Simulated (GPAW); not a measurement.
Computed results, one entry a study.

## Optical response of NaI

Symmetry: Fm-3m, No. 225, cubic system. The conventional cell has a = 6.473 Å, b = 6.473 Å, c = 6.473 Å, α = 90.00°, β = 90.00°, γ = 90.00°. Nearest to I lie 6 Na at 3.24 Å. Nearest to Na lie 6 I at 3.24 Å. Farther neighbours and most contacts between anions are not listed.

```
method                                                                                           : DFT, PBE, plane-wave PAW (GPAW data sets), scalar-relativistic, RPA, optical limit (and 1 further level or step)
program                                                                                          : GPAW 26.7.0
settings of one run                                                                              : response mesh 9×9×9, line width 0.15 eV, local field cutoff 50 eV, cutoff 500 eV, RPA kernel
cost                                                                                             : 2 runs, 74 s in all on 1 thread of Intel Xeon Platinum 8488C (Sapphire Rapids), shared host (the runs of this entry)
notes                                                                                            : Excitons and phonon-assisted transitions are missing; PBE gaps are as a rule too small, which pulls the onset down and ε∞ up. Distinct maxima of Im ε, read by a parabola through the highest points, lie at 5.82 eV (5.0), 8.28 eV (3.5) and 9.26 eV (2.9). Spin-orbit coupling is left out although heavy atoms are present.
electronic dielectric constant ε∞, mean over x, y and z (by symmetry where fewer were run) (RPA) : 3.04
main peak of Im epsilon, first axis                                                              : 5.82 eV
```

At this level (PBE, RPA) NaI has ε∞ = 3.04 and n = 1.75 at 1550 nm, and Im ε peaks at 5.8 eV. On the mesh the gap is 3.66 eV and the least direct gap 3.66 eV.

[Machine, clock and banner lines and Python warnings are left out of the logs.]

[Logs are printed without paths, hosts, clocks, repeated set-up lines and the standing remarks that a program may print on its own settings, such as how far it seeks lower states.]

[Hosts, paths, dates, database ids (printed as entryN), source tags and the programs' standing remarks are cut or masked in the printed files.]
